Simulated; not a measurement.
# The gap of SnO2 (Cassiterite): a ladder of methods and an error budget, part 3 of 3

Wanted: the gap of SnO2 (Cassiterite) by functionals, hybrids and G0W0, carried to the basis limit, with what remains uncertain.

Density functionals, hybrids, G0W0, plane waves, PAW. Known limits of the many-body steps: not at the basis limit; no spin-orbit coupling; coarse k mesh.

So far. Step 11 (G0W0, 4×4×6 mesh, 566 empty bands, screening to 230 eV): Against the run with 4×4×6 mesh, 263 empty bands, screening to 138 eV, the gap moves by +0.06 eV. Step 12 (G0W0@PBE, 4×4×4 mesh, 263 empty bands, screening to 138 …): Against the run with 4×4×6 mesh, 263 empty bands, screening to 138 eV, the gap moves by −0.014 eV.

In doubt: masses and optical values from hybrid runs of this build are listed as unsure (step 13), which bears on the screening that GW takes from such a start.

## 13. G0W0@HSE06, 4×4×6 mesh, 566 empty bands, screening to 230 eV

The same correction from a different start measures what one shot leaves open. Bands and cutoff differ from the step before, so it is read against an earlier run that matches them.

This step: G0W0 on HSE06, plane waves, PAW.

File input.yaml:

```yaml
crystal:
  lattice:
    - [4.738, 0.0, 0.0]
    - [0.0, 4.738, 0.0]
    - [0.0, 0.0, 3.1865]
  atoms:
    - { symbol: Sn, position: [0.0, 0.0, 0.0] }
    - { symbol: Sn, position: [0.5, 0.5, 0.5] }
    - { symbol: O, position: [0.3071, 0.3071, 0.0] }
    - { symbol: O, position: [0.1929, 0.8071, 0.5] }
    - { symbol: O, position: [0.6929, 0.6929, 0.0] }
    - { symbol: O, position: [0.8071, 0.1929, 0.5] }
kpoints:
  mp_grid: { grid: [4, 4, 6] }
hamiltonian:
  xc: hse06
scf:
  occupations: { method: fixed }
gw:
  n_empty_bands: 566
  ecut_chi: 230.0
  qp_bands: [v2, c2]
  qp_kpoints: band_edges
  screening: { model: contour_deformation }
```

On the command line:

```
$ dft run input.yaml --threads 3 --pin off --max-ram 64512MiB --backend cuda --events-out ev --progress --plain --runs-dir out --devices 1 --max-vram 24GiB  # rebuilt from the run's record
```

Numbers of over 12 decimals in the logs are rounded to 6 here.

The program printed:

```text
GPUs: using 1 of 1 available (devices: 1).
[...]
GPU FFT provider: cuFFT
GPU libraries: cuBLAS 13.8.2, cuFFT 12.4.0, cuSOLVER 12.3.4
Crystal: 6 atoms, lattice volume = 71.533 Å³
Basis set: ecut = 420 eV, 1411 PW (Γ)
Bands: 32, of which v1, the nominal top of the filled ones, is band 26 counted from 1 (25 counted from 0)
Symmetry: 16 space group operations
[...]
k-points: 24 of 96
[...]
1    27     12.7236   -14.6795    -3.6470   -18.8369  0.8409    13.2351    13.2339  root
     1    28     16.9809   -12.3505    -4.7327   -17.6462  0.8296    17.5463    17.5438  root
[...]
23    25      7.2755   -26.6330     4.5091   -21.7395  0.7846     6.8896     6.8911  root
    23    26      7.2755   -26.6330     4.5091   -21.7395  0.7846     6.8896     6.8911  root
    23    27     15.0963   -12.6586    -4.3693   -17.5708  0.8436    15.6409    15.6393  root
    23    28     15.0963   -12.6586    -4.3693   -17.5708  0.8436    15.6409    15.6393  root
[key lines of the parts left out:]
Free energy (F): -14325.536183 eV
Fermi energy:    8.182690 eV
```

Run time: 97 s. Hardware: 1 × NVIDIA H100 80GB HBM3 (shared by 3 runs) with 3 threads of AMD EPYC 7R13 (Zen 3), shared host; peak memory 3.1 GiB.

Numbers from this step:

```yaml
bands_summed: 592
rpa_eps_infinity_on_this_mesh_eigenvalues: 3.315, 3.315, 3.620
plane_waves_in_the_screening_matrix: 563
g0w0_gap_on_the_mesh: 3.756 eV
k_of_the_valence_top: 0, 0, 0
k_of_the_conduction_bottom: 0, 0, 0
starting_gap_on_the_mesh: 3.040 eV
least_direct_g0w0_gap_on_the_computed_points: 3.756 eV
```

Against the run with 4×4×6 mesh, 566 empty bands, screening to 230 eV on PBE, the gap moves by +0.91 eV, while the start moved by +1.76 eV.

## 14. G0W0@PBE, 4×4×6 mesh, 566 empty bands, screening to 230 eV, plasmon pole

A plasmon pole stands in for the full frequency dependence of the screening; this run shows what that costs in accuracy.

This step: G0W0 on PBE, plane waves, PAW.

input.yaml, as its differences from that of step 13:

```diff
@@ -15,3 +15,3 @@
 hamiltonian:
-  xc: hse06
+  xc: pbe
 scf:
@@ -23,2 +23,2 @@
   qp_kpoints: band_edges
-  screening: { model: contour_deformation }
+  screening: { model: godby_needs }
```

The program printed:

```text
GPUs: using 1 of 1 available (devices: 1).
[...]
GPU FFT provider: cuFFT
GPU libraries: cuBLAS 13.8.2, cuFFT 12.4.0, cuSOLVER 12.3.4
Crystal: 6 atoms, lattice volume = 71.533 Å³
Basis set: ecut = 420 eV, 1411 PW (Γ)
Bands: 32, of which v1, the nominal top of the filled ones, is band 26 counted from 1 (25 counted from 0)
Symmetry: 16 space group operations
[...]
k-points: 24 of 96
[...]
1    28     16.1970   -13.1362    -4.8813   -19.1653  0.8221    17.3454    17.3448  root
[...]
23    25      8.6927   -26.6276     5.1834   -20.3055  0.7827     7.5456     7.5540  root
    23    26      8.6927   -26.6276     5.1834   -20.3055  0.7827     7.5456     7.5540  root
    23    27     14.4669   -13.3304    -4.3946   -18.6870  0.8336    15.4320    15.4289  root
    23    28     14.4669   -13.3304    -4.3946   -18.6870  0.8336    15.4320    15.4289  root
[key lines of the parts left out:]
SCF converged after 6 iterations
Free energy (F): -14317.838248 eV
Fermi energy:    9.527099 eV
```

The job ended after 48 s (1 × NVIDIA H100 80GB HBM3 (shared by 3 runs) with 3 threads; peak memory 3.9 GiB; 97 s of CPU time).

This step gave:

```
bands summed                                 : 592
plasmon-pole fit frequency                   : 31.66 eV
RPA ε∞ on this mesh (eigenvalues)            : 4.309, 4.309, 4.533
plane waves in the screening matrix          : 563
G0W0 gap on the mesh                         : 2.913 eV
k of the valence top                         : 0, 0, 0
k of the conduction bottom                   : 0, 0, 0
starting gap on the mesh                     : 1.282 eV
least direct G0W0 gap on the computed points : 2.913 eV
```

Against the run with 4×4×6 mesh, 566 empty bands, screening to 230 eV, the gap moves by +0.07 eV.

## 15. G0W0@LDA, 4×4×6 mesh, 566 empty bands, screening to 230 eV

This step: G0W0 on LDA, plane waves, PAW.

input.yaml, as its differences from that of step 14:

```diff
@@ -15,3 +15,3 @@
 hamiltonian:
-  xc: pbe
+  xc: lda
 scf:
@@ -23,2 +23,2 @@
   qp_kpoints: band_edges
-  screening: { model: godby_needs }
+  screening: { model: contour_deformation }
```

The program printed:

```text
GPUs: using 1 of 1 available (devices: 1).
[...]
GPU FFT provider: cuFFT
GPU libraries: cuBLAS 13.8.2, cuFFT 12.4.0, cuSOLVER 12.3.4
Crystal: 6 atoms, lattice volume = 71.533 Å³
Basis set: ecut = 420 eV, 1411 PW (Γ)
Bands: 32, of which v1, the nominal top of the filled ones, is band 26 counted from 1 (25 counted from 0)
Symmetry: 16 space group operations
[...]
k-points: 24 of 96
[...]
17    28     14.0457   -14.9441    -4.5747   -20.6404  0.7905    15.2000    15.1673  root
    23    25      8.3145   -26.5325     5.1199   -20.4081  0.7397     7.2849     7.3100  root
    23    26      8.3145   -26.5325     5.1199   -20.4081  0.7397     7.2849     7.3100  root
    23    27     13.8710   -13.4775    -4.6382   -19.2498  0.8060    15.0337    15.0050  root ?
    23    28     13.8710   -13.4775    -4.6382   -19.2498  0.8060    15.0337    15.0050  root ?
[key lines of the parts left out:]
SCF converged after 6 iterations
Free energy (F): -13980.357556 eV
Fermi energy:    9.160136 eV
```

Wall time 32 s (1 × NVIDIA H100 80GB HBM3 (shared by 3 runs) with 3 threads); peak memory 2.8 GiB.

Numbers from this step:

* bands summed: 592
* RPA ε∞ on this mesh (eigenvalues): 4.513, 4.513, 4.705
* plane waves in the screening matrix: 563
* G0W0 gap on the mesh: 2.839 eV
* k of the valence top: 0, 0, 0
* k of the conduction bottom: 0, 0, 0
* starting gap on the mesh: 1.134 eV
* least direct G0W0 gap on the computed points: 2.839 eV

Against the run with 4×4×6 mesh, 566 empty bands, screening to 230 eV on HSE06, the gap moves by −0.92 eV, while the start moved by −1.91 eV.

## 16. The ladder

Times are wall times on 1 × NVIDIA H100 80GB HBM3 (shared by 3 runs) with 3 threads of AMD EPYC 7R13 (Zen 3), shared host, good to a factor of about two. G0W0 rows are gaps on the mesh, lowered by the amount that the mesh misses the start's edges, a rough step that assumes the same correction there.

| level | gap (eV) | least direct gap (eV) | time |
| --- | --- | --- | --- |
| PBE | 1.28 | 1.28 | 4.1 s |
| LDA | 1.13 | 1.13 | 3.4 s |
| PBE+SOC | 1.29 | 1.29 | 6.2 s |
| HSE06 | 3.04 | 3.04 | 21 s |
| PBE0 | 3.76 | 3.76 | 16 s |
| DDH-PBE0 | 3.50 | 3.50 | 21 s |
| G0W0@PBE (93 empty bands) | 2.74 | - | 13 s |
| G0W0@PBE (263 empty bands) | 2.79 | - | 26 s |
| G0W0@PBE (566 empty bands) | 2.84 | - | 32 s |
| G0W0@PBE (263 empty bands, 4×4×4) | 2.77 | - | 12 s |
| G0W0@HSE06 (566 empty bands) | 3.76 | - | 97 s |
| G0W0@PBE (566 empty bands, plasmon pole) | 2.91 | - | 48 s |
| G0W0@LDA (566 empty bands) | 2.84 | - | 32 s |

## 17. Adding up the best estimate

```
                                                                   term      eV  running total (eV)
                                             G0W0 on the mesh, top rung   2.845               2.845
to the limit, by a line in one over the bands through the two top rungs  +0.054               2.899
                                            spin-orbit change, from PBE  +0.006               2.905
```

Changes that are not added in, each against a run with equal bands and cutoff:

```
                                                 change     eV
the coarser 4×4×4 mesh (change of the correction alone)  −0.01
                                            start HSE06  +0.91
                plasmon pole in place of full frequency  +0.07
                                              start LDA  −0.01
```

## 18. Outcome

```
PBE gap                                        : 1.28 eV, direct
HSE06                                          : 3.04 eV
PBE0                                           : 3.76 eV
DDH-PBE0                                       : 3.50 eV
G0W0, top rung on the mesh                     : 2.84 eV
best estimate, G0W0@PBE with spin-orbit change : 2.90 eV
GW settings of the top rung                    : 4×4×6 mesh, 566 empty bands, screening to 230 eV
known limits                                   : one-shot GW, static lattice
```

In words: The best estimate for G0W0@PBE is 2.90 eV, direct on the mesh, against 1.29 eV at the start (both with spin-orbit coupling). The pair of rungs below gives a limit −0.07 eV away. Of the changes left open the largest, +0.91 eV, comes from starting at HSE06. Among the functionals HSE06 comes nearest: +0.14 eV from the estimate without its spin-orbit term (2.90 eV). That ranking leans on the start chosen for G0W0. The RPA ε∞ on the GW mesh averages 4.4 against 4.4 from perturbation theory, which takes a denser mesh of its own and holds the xc response as well. All runs took 5.9 min, 74 % of it in G0W0. Against experiment, by the best estimate: the gap of 2.90 eV lies −0.70 eV from the measured 3.6 eV (kind not stated, quoted 2022). The calculation has static nuclei and no excitons; a measured gap holds zero-point and thermal motion, which mostly lowers it. Against the values above the computed gap that would widen the miss. An edge that is forbidden or weak in absorption could explain it, and so could too strong a screening: the start's gap is only 1.28 eV, and one shot does not repair that. Since the estimate itself misses experiment by 0.70 eV, nearness to it is no verdict on a functional.

[Paths, hosts, dates, memory and timing lines, banners, echoed tables and standing remarks are left out of the program output.]

[Logs are printed without paths, hosts, clocks, repeated set-up lines and the standing remarks that a program may print on its own settings, such as how far it seeks lower states.]

[Runs of the session that timed out or met a known fault of the program may be left out.]

[Cells called generated may have been cut or substituted from an entry of the Crystallography Open Database or the Materials Project.]

[Hosts, paths, dates, database ids (printed as entryN), source tags and the programs' standing remarks are cut or masked in the printed files.]
